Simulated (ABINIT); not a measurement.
# Beyond one shot: CaF2 (Fluorite)

How far does self-consistency move the gap of CaF2 (Fluorite)?

Method: LDA and many-body steps on it, plane waves, in ABINIT 10.8.3.

This is a report of a sequence of runs, with most program output left out.

## (1) The structure

Symmetry: Fm-3m, No. 225, cubic system. Conventional cell: a = 5.462 Å, b = 5.462 Å, c = 5.462 Å, α = 90.00°, β = 90.00°, γ = 90.00°. Nearest to Ca lie 8 F at 2.37 Å. F has 4 Ca at 2.37 Å nearest. Farther neighbours and most contacts between anions are not listed.

The cell and positions come from the Crystallography Open Database and are kept as given unless a step says otherwise.

## (2) Empty states on the mesh, 4×4×4 mesh, 42 bands

This step: ABINIT 10.8.3; DFT, LDA, plane waves, norm-conserving pseudopotentials.

The sums over transitions need many empty states on a uniform mesh; this step solves for them.

Contents of run.abi:

```
acell 3*1.0 Angstrom
rprim 
  0.000000000000 2.731000000000 2.731000000000
  2.731000000000 0.000000000000 2.731000000000
  2.731000000000 2.731000000000 -0.000000000000
ntypat 2
znucl 20 9
natom 3
typat 1 2 2
xred 
  0.000000000000 0.000000000000 0.000000000000
  0.250000000000 0.250000000000 0.250000000000
  0.750000000000 0.750000000000 0.750000000000
pp_dirpath "pseudos"
pseudos "Ca.upf, F.upf"
ecut 36
ngkpt 4 4 4
nshiftk 1
shiftk 0 0 0
kptopt 1
chksymbreak 0
iscf -2
irdden 1
istwfk *1
nband 42
nbdbuf 4
tolwfr 1e-09
nstep 60
prtvol 0
indata_prefix "in"
outdata_prefix "out"
tmpdata_prefix "tmp"
```

The run is started by

```
$ OMP_NUM_THREADS=1 mpirun -n 4 abinit run.abi > log
```

Elapsed: 5.1 s, on 4 MPI ranks of Arm Neoverse V2, shared host; peak memory 0.28 GiB.

This step gave:

| Item | Value |
| --- | --- |
| gap | 6.948 eV |
| k of the valence top | 0.5, 0.5, 0 |
| k of the conduction bottom | 0, 0, 0 |
| least direct gap | 7.206 eV |
| k points computed | 8 |
| lowest point of the top converged band, above the valence top | 38.65 eV |

On this mesh the gap is 6.948 eV.

The density comes from a self-consistent run that is not shown.

## (3) Screening, 4×4×4 mesh, 38 bands, screening to 106.1 eV

The RPA dielectric matrix is built and inverted for each q.

This step: RPA screening on LDA, plane waves, norm-conserving pseudopotentials.

run.abi, as its differences from that of step 2:

```diff
@@ -21,10 +21,11 @@
 chksymbreak 0
-iscf -2
-irdden 1
 istwfk *1
-nband 42
-nbdbuf 4
-tolwfr 1e-09
-nstep 60
-prtvol 0
+occopt 1
+irdwfk 1
+optdriver 3
+nband 38
+ecuteps 3.9
+inclvkb 2
+awtr 1
+symchi 1
 indata_prefix "in"
```

Elapsed: 4.9 s, on 4 MPI ranks; peak memory 0.51 GiB.

This step gave:

| Property | Result |
| --- | --- |
| ε∞ with local fields, on this mesh, along the program's q direction | 2.219 |
| the same without local fields | 2.377 |
| plasma frequency | 28.50 eV |
| plane waves in the screening matrix | 113 |

Local fields lower ε∞ by 7 %. On a Γ-centred mesh this coarse the value itself is usually too large, while a short band sum pulls it down.

## (4) G0W0

The self-energy is evaluated for the states that the input lists, and the levels follow from it, in one-shot runs by the linearised quasiparticle equation.

This step: G0W0 on LDA, plane waves, norm-conserving pseudopotentials.

run.abi, as its differences from that of step 3:

```diff
@@ -24,8 +24,17 @@
 irdwfk 1
-optdriver 3
+optdriver 4
 nband 38
+gwcalctyp 0
+ecutsigx 36
+symsigma 1
+nkptgw 2
+kptgw 
+  0.5000000000 0.5000000000 0.0000000000
+  0.0000000000 0.0000000000 0.0000000000
+bdgw 
+  10 14
+  10 15
 ecuteps 3.9
-inclvkb 2
-awtr 1
-symchi 1
+irdscr 1
+ppmodel 1
 indata_prefix "in"
```

Elapsed: 2.9 s, on 4 MPI ranks; peak memory 0.16 GiB.

This step gave:

* G0W0 gap on the points computed: 10.74 eV
* starting gap on the mesh: 6.948 eV
* k of the valence top: 0.5, 0.5, 0
* k of the conduction bottom: 0, 0, 0
* Z at the valence top: 0.812
* Z at the conduction bottom: 0.89
* least direct G0W0 gap on the computed points: 11.04 eV

The gap on the mesh goes from 6.95 eV to 10.74 eV, a correction of +3.79 eV.

## (5) evGW0, cycle 1

This step: evGW0 on LDA, plane waves, norm-conserving pseudopotentials.

run.abi, as its differences from that of step 4:

```diff
@@ -26,12 +26,24 @@
 nband 38
-gwcalctyp 0
+gwcalctyp 10
 ecutsigx 36
 symsigma 1
-nkptgw 2
+nkptgw 8
 kptgw 
+  0.0000000000 0.0000000000 0.0000000000
+  0.2500000000 0.0000000000 0.0000000000
+  0.5000000000 0.0000000000 0.0000000000
+  0.2500000000 0.2500000000 0.0000000000
+  0.5000000000 0.2500000000 0.0000000000
+  -0.2500000000 0.2500000000 0.0000000000
   0.5000000000 0.5000000000 0.0000000000
-  0.0000000000 0.0000000000 0.0000000000
+  -0.2500000000 0.5000000000 0.2500000000
 bdgw 
-  10 14
-  10 15
+  7 18
+  7 18
+  7 18
+  7 18
+  7 18
+  7 18
+  7 18
+  7 18
 ecuteps 3.9
```

Elapsed: 17 s, on 4 MPI ranks; peak memory 0.96 GiB; 70 s of CPU time.

This step gave:

| Quantity | Value |
| --- | --- |
| quasiparticle gap on the mesh | 11.41 eV |
| gap of the density functional on the mesh | 6.948 eV |
| k of the valence top | 0.5, 0.5, 0 |
| k of the conduction bottom | 0, 0, 0 |
| Z at the valence top | 0.812 |
| Z at the conduction bottom | 0.89 |
| least direct quasiparticle gap on the computed points | 11.73 eV |

Against G0W0 in ABINIT (4×4×4 mesh, 38 bands, screening to 106.1 eV, Godby-Needs plasmon pole), the gap moves by +0.672 eV. This first cycle still uses the starting levels; it takes the full correction, at all points of the mesh, and its linearised value is 10.737 eV.

## (6) evGW0, cycle 2

The corrected levels of the last cycle go back in.

run.abi, as its differences from that of step 5:

```diff
@@ -51,2 +51,3 @@
 ppmodel 1
+irdqps 1
 indata_prefix "in"
```

Elapsed: 18 s, on 4 MPI ranks; peak memory 0.96 GiB; 72 s of CPU time.

This step gave:

```
quasiparticle gap on the mesh                         : 11.33 eV
gap of the density functional on the mesh             : 6.948 eV
k of the valence top                                  : 0.5, 0.5, 0
k of the conduction bottom                            : 0, 0, 0
least direct quasiparticle gap on the computed points : 11.64 eV
```

Against the cycle before, the gap moves by −0.075 eV.

## (7) evGW0, cycle 3

run.abi is that of step 6.

Elapsed: 18 s, on 4 MPI ranks; peak memory 0.89 GiB.

Numbers from this step:

```
quasiparticle gap on the mesh                         : 11.33 eV
gap of the density functional on the mesh             : 6.948 eV
k of the valence top                                  : 0.5, 0.5, 0
k of the conduction bottom                            : 0, 0, 0
least direct quasiparticle gap on the computed points : 11.64 eV
```

Against the cycle before, the gap moves by −0.006 eV.

## (8) Screening, 4×4×4 mesh, 38 bands, screening to 106.1 eV

This step: RPA screening on LDA, plane waves, norm-conserving pseudopotentials.

Contents of run.abi:

```
acell 3*1.0 Angstrom
rprim 
  0.000000000000 2.731000000000 2.731000000000
  2.731000000000 0.000000000000 2.731000000000
  2.731000000000 2.731000000000 -0.000000000000
ntypat 2
znucl 20 9
natom 3
typat 1 2 2
xred 
  0.000000000000 0.000000000000 0.000000000000
  0.250000000000 0.250000000000 0.250000000000
  0.750000000000 0.750000000000 0.750000000000
pp_dirpath "pseudos"
pseudos "Ca.upf, F.upf"
ecut 36
ngkpt 4 4 4
nshiftk 1
shiftk 0 0 0
kptopt 1
chksymbreak 0
istwfk *1
occopt 1
irdwfk 1
optdriver 3
nband 38
ecuteps 3.9
inclvkb 2
awtr 1
symchi 1
gwcalctyp 10
mbpt_sciss 5.379 eV
nqptdm 1
qptdm 
  0 0 0
indata_prefix "in"
outdata_prefix "out"
tmpdata_prefix "tmp"
```

It took 2.7 s on 4 MPI ranks; peak memory 0.13 GiB; 10 s of CPU time.

Numbers from this step:

* ε∞ with local fields, on this mesh, along the program's q direction: 1.894
* the same without local fields: 2
* plasma frequency: 28.50 eV
* plane waves in the screening matrix: 113

This screening uses the functional's bands under a rigid shift, the mean opening of the cycle before.

## (9) Screening, 4×4×4 mesh, 38 bands, screening to 106.1 eV

This step: RPA screening on LDA from quasiparticle energies, plane waves, norm-conserving pseudopotentials.

run.abi, as its differences from that of step 8:

```diff
@@ -30,7 +30,13 @@
 symchi 1
+irdqps 1
 gwcalctyp 10
-mbpt_sciss 5.379 eV
-nqptdm 1
+nqptdm 7
 qptdm 
-  0 0 0
+  0.2500000000 0.0000000000 0.0000000000
+  0.5000000000 0.0000000000 0.0000000000
+  0.2500000000 0.2500000000 0.0000000000
+  0.5000000000 0.2500000000 0.0000000000
+  -0.2500000000 0.2500000000 0.0000000000
+  0.5000000000 0.5000000000 0.0000000000
+  -0.2500000000 0.5000000000 0.2500000000
 indata_prefix "in"
```

Contents of mrgscr.stdin:

```
2
merged
q0_SCR
out_SCR
1
```

The run is started by

```
$ OMP_NUM_THREADS=1 mpirun -n 4 abinit run.abi > log; mrgscr < mrgscr.stdin
```

Run time: 4.1 s. Hardware: 4 MPI ranks; peak memory 0.46 GiB.

Numbers from this step:

```
plasma frequency                    : 28.50 eV
plane waves in the screening matrix : 113
```

This screening reads the quasiparticle levels of the cycle before.

## (10) evGW, cycle 1

This step: evGW on LDA, plane waves, norm-conserving pseudopotentials.

run.abi, as its differences from that of step 9:

```diff
@@ -24,12 +24,10 @@
 irdwfk 1
-optdriver 3
+optdriver 4
 nband 38
-ecuteps 3.9
-inclvkb 2
-awtr 1
-symchi 1
-irdqps 1
 gwcalctyp 10
-nqptdm 7
-qptdm 
+ecutsigx 36
+symsigma 1
+nkptgw 8
+kptgw 
+  0.0000000000 0.0000000000 0.0000000000
   0.2500000000 0.0000000000 0.0000000000
@@ -41,2 +39,15 @@
   -0.2500000000 0.5000000000 0.2500000000
+bdgw 
+  7 18
+  7 18
+  7 18
+  7 18
+  7 18
+  7 18
+  7 18
+  7 18
+ecuteps 3.9
+irdscr 1
+ppmodel 1
+irdqps 1
 indata_prefix "in"
```

The run is started by

```
$ OMP_NUM_THREADS=1 mpirun -n 4 abinit run.abi > log
```

Elapsed: 17 s, on 4 MPI ranks; peak memory 0.96 GiB; 69 s of CPU time.

This step gave:

```
quasiparticle gap on the mesh                         : 12.30 eV
gap of the density functional on the mesh             : 6.948 eV
k of the valence top                                  : 0.5, 0.5, 0
k of the conduction bottom                            : 0, 0, 0
least direct quasiparticle gap on the computed points : 12.61 eV
```

Against G0W0 in ABINIT (4×4×4 mesh, 38 bands, screening to 106.1 eV, Godby-Needs plasmon pole), the gap moves by +1.559 eV.

## (11) Screening, 4×4×4 mesh, 38 bands, screening to 106.1 eV

This step: RPA screening on LDA, plane waves, norm-conserving pseudopotentials.

Contents of run.abi:

```
acell 3*1.0 Angstrom
rprim 
  0.000000000000 2.731000000000 2.731000000000
  2.731000000000 0.000000000000 2.731000000000
  2.731000000000 2.731000000000 -0.000000000000
ntypat 2
znucl 20 9
natom 3
typat 1 2 2
xred 
  0.000000000000 0.000000000000 0.000000000000
  0.250000000000 0.250000000000 0.250000000000
  0.750000000000 0.750000000000 0.750000000000
pp_dirpath "pseudos"
pseudos "Ca.upf, F.upf"
ecut 36
ngkpt 4 4 4
nshiftk 1
shiftk 0 0 0
kptopt 1
chksymbreak 0
istwfk *1
occopt 1
irdwfk 1
optdriver 3
nband 38
ecuteps 3.9
inclvkb 2
awtr 1
symchi 1
gwcalctyp 10
mbpt_sciss 6.401 eV
nqptdm 1
qptdm 
  0 0 0
indata_prefix "in"
outdata_prefix "out"
tmpdata_prefix "tmp"
```

It took 2.8 s on 4 MPI ranks; peak memory 0.13 GiB.

This step gave:

| Quantity | Value |
| --- | --- |
| ε∞ with local fields, on this mesh, along the program's q direction | 1.853 |
| the same without local fields | 1.952 |
| plasma frequency | 28.50 eV |
| plane waves in the screening matrix | 113 |

This screening uses the functional's bands under a rigid shift, the mean opening of the cycle before.

## (12) Screening, 4×4×4 mesh, 38 bands, screening to 106.1 eV

This step: RPA screening on LDA from quasiparticle energies, plane waves, norm-conserving pseudopotentials.

run.abi, as its differences from that of step 11:

```diff
@@ -30,7 +30,13 @@
 symchi 1
+irdqps 1
 gwcalctyp 10
-mbpt_sciss 6.401 eV
-nqptdm 1
+nqptdm 7
 qptdm 
-  0 0 0
+  0.2500000000 0.0000000000 0.0000000000
+  0.5000000000 0.0000000000 0.0000000000
+  0.2500000000 0.2500000000 0.0000000000
+  0.5000000000 0.2500000000 0.0000000000
+  -0.2500000000 0.2500000000 0.0000000000
+  0.5000000000 0.5000000000 0.0000000000
+  -0.2500000000 0.5000000000 0.2500000000
 indata_prefix "in"
```

mrgscr.stdin is that of step 9.

The run is started by

```
$ OMP_NUM_THREADS=1 mpirun -n 4 abinit run.abi > log; mrgscr < mrgscr.stdin
```

The job ended after 4.2 s (4 MPI ranks; peak memory 0.46 GiB; 16 s of CPU time).

Numbers from this step:

```yaml
plasma_frequency: 28.50 eV
plane_waves_in_the_screening_matrix: 113
```

This screening reads the quasiparticle levels of the cycle before.

## (13) evGW, cycle 2

This step: evGW on LDA, plane waves, norm-conserving pseudopotentials.

run.abi, as its differences from that of step 12:

```diff
@@ -24,12 +24,10 @@
 irdwfk 1
-optdriver 3
+optdriver 4
 nband 38
-ecuteps 3.9
-inclvkb 2
-awtr 1
-symchi 1
-irdqps 1
 gwcalctyp 10
-nqptdm 7
-qptdm 
+ecutsigx 36
+symsigma 1
+nkptgw 8
+kptgw 
+  0.0000000000 0.0000000000 0.0000000000
   0.2500000000 0.0000000000 0.0000000000
@@ -41,2 +39,15 @@
   -0.2500000000 0.5000000000 0.2500000000
+bdgw 
+  7 18
+  7 18
+  7 18
+  7 18
+  7 18
+  7 18
+  7 18
+  7 18
+ecuteps 3.9
+irdscr 1
+ppmodel 1
+irdqps 1
 indata_prefix "in"
```

The run is started by

```
$ OMP_NUM_THREADS=1 mpirun -n 4 abinit run.abi > log
```

Run time: 18 s. Hardware: 4 MPI ranks; peak memory 0.96 GiB; 70 s of CPU time.

This step gave:

| Quantity | Value |
| --- | --- |
| quasiparticle gap on the mesh | 12.42 eV |
| gap of the density functional on the mesh | 6.948 eV |
| k of the valence top | 0.5, 0.5, 0 |
| k of the conduction bottom | 0, 0, 0 |
| least direct quasiparticle gap on the computed points | 12.73 eV |

Against the cycle before, the gap moves by +0.124 eV.

## (14) Screening, 4×4×4 mesh, 38 bands, screening to 106.1 eV

This step: RPA screening on LDA, plane waves, norm-conserving pseudopotentials.

Contents of run.abi:

```
acell 3*1.0 Angstrom
rprim 
  0.000000000000 2.731000000000 2.731000000000
  2.731000000000 0.000000000000 2.731000000000
  2.731000000000 2.731000000000 -0.000000000000
ntypat 2
znucl 20 9
natom 3
typat 1 2 2
xred 
  0.000000000000 0.000000000000 0.000000000000
  0.250000000000 0.250000000000 0.250000000000
  0.750000000000 0.750000000000 0.750000000000
pp_dirpath "pseudos"
pseudos "Ca.upf, F.upf"
ecut 36
ngkpt 4 4 4
nshiftk 1
shiftk 0 0 0
kptopt 1
chksymbreak 0
istwfk *1
occopt 1
irdwfk 1
optdriver 3
nband 38
ecuteps 3.9
inclvkb 2
awtr 1
symchi 1
gwcalctyp 10
mbpt_sciss 6.524 eV
nqptdm 1
qptdm 
  0 0 0
indata_prefix "in"
outdata_prefix "out"
tmpdata_prefix "tmp"
```

It took 2.7 s on 4 MPI ranks; peak memory 0.13 GiB.

Numbers from this step:

| Quantity | Value |
| --- | --- |
| ε∞ with local fields, on this mesh, along the program's q direction | 1.849 |
| the same without local fields | 1.947 |
| plasma frequency | 28.50 eV |
| plane waves in the screening matrix | 113 |

This screening uses the functional's bands under a rigid shift, the mean opening of the cycle before.

## (15) Screening, 4×4×4 mesh, 38 bands, screening to 106.1 eV

This step: RPA screening on LDA from quasiparticle energies, plane waves, norm-conserving pseudopotentials.

run.abi, as its differences from that of step 14:

```diff
@@ -30,7 +30,13 @@
 symchi 1
+irdqps 1
 gwcalctyp 10
-mbpt_sciss 6.524 eV
-nqptdm 1
+nqptdm 7
 qptdm 
-  0 0 0
+  0.2500000000 0.0000000000 0.0000000000
+  0.5000000000 0.0000000000 0.0000000000
+  0.2500000000 0.2500000000 0.0000000000
+  0.5000000000 0.2500000000 0.0000000000
+  -0.2500000000 0.2500000000 0.0000000000
+  0.5000000000 0.5000000000 0.0000000000
+  -0.2500000000 0.5000000000 0.2500000000
 indata_prefix "in"
```

mrgscr.stdin is that of step 12.

The run is started by

```
$ OMP_NUM_THREADS=1 mpirun -n 4 abinit run.abi > log; mrgscr < mrgscr.stdin
```

Run time: 4.1 s. Hardware: 4 MPI ranks; peak memory 0.46 GiB.

This step gave:

| Item | Value |
| --- | --- |
| plasma frequency | 28.50 eV |
| plane waves in the screening matrix | 113 |

This screening reads the quasiparticle levels of the cycle before.

(Continued in part 2 of 2.)

[Paths, hosts, dates, memory and timing lines, banners, echoed tables and standing remarks are left out of the program output.]

[Logs are printed without paths, hosts, clocks, repeated set-up lines and the standing remarks that a program may print on its own settings, such as how far it seeks lower states.]

[Runs of the session that timed out or met a known fault of the program may be left out.]

[Hosts, paths, dates, database ids (printed as entryN), source tags and the programs' standing remarks are cut or masked in the printed files.]

[G0W0 gaps are taken among the corrected bands and points alone; a level outside them can change the order at an edge.]

[Where the unnamed code stands beside ABINIT at settings called matched, ABINIT's density can come from a denser mesh and the files from another edition; pairs whose starting gaps differed by over 0.03 eV were left out, so agreement reads better than it is.]
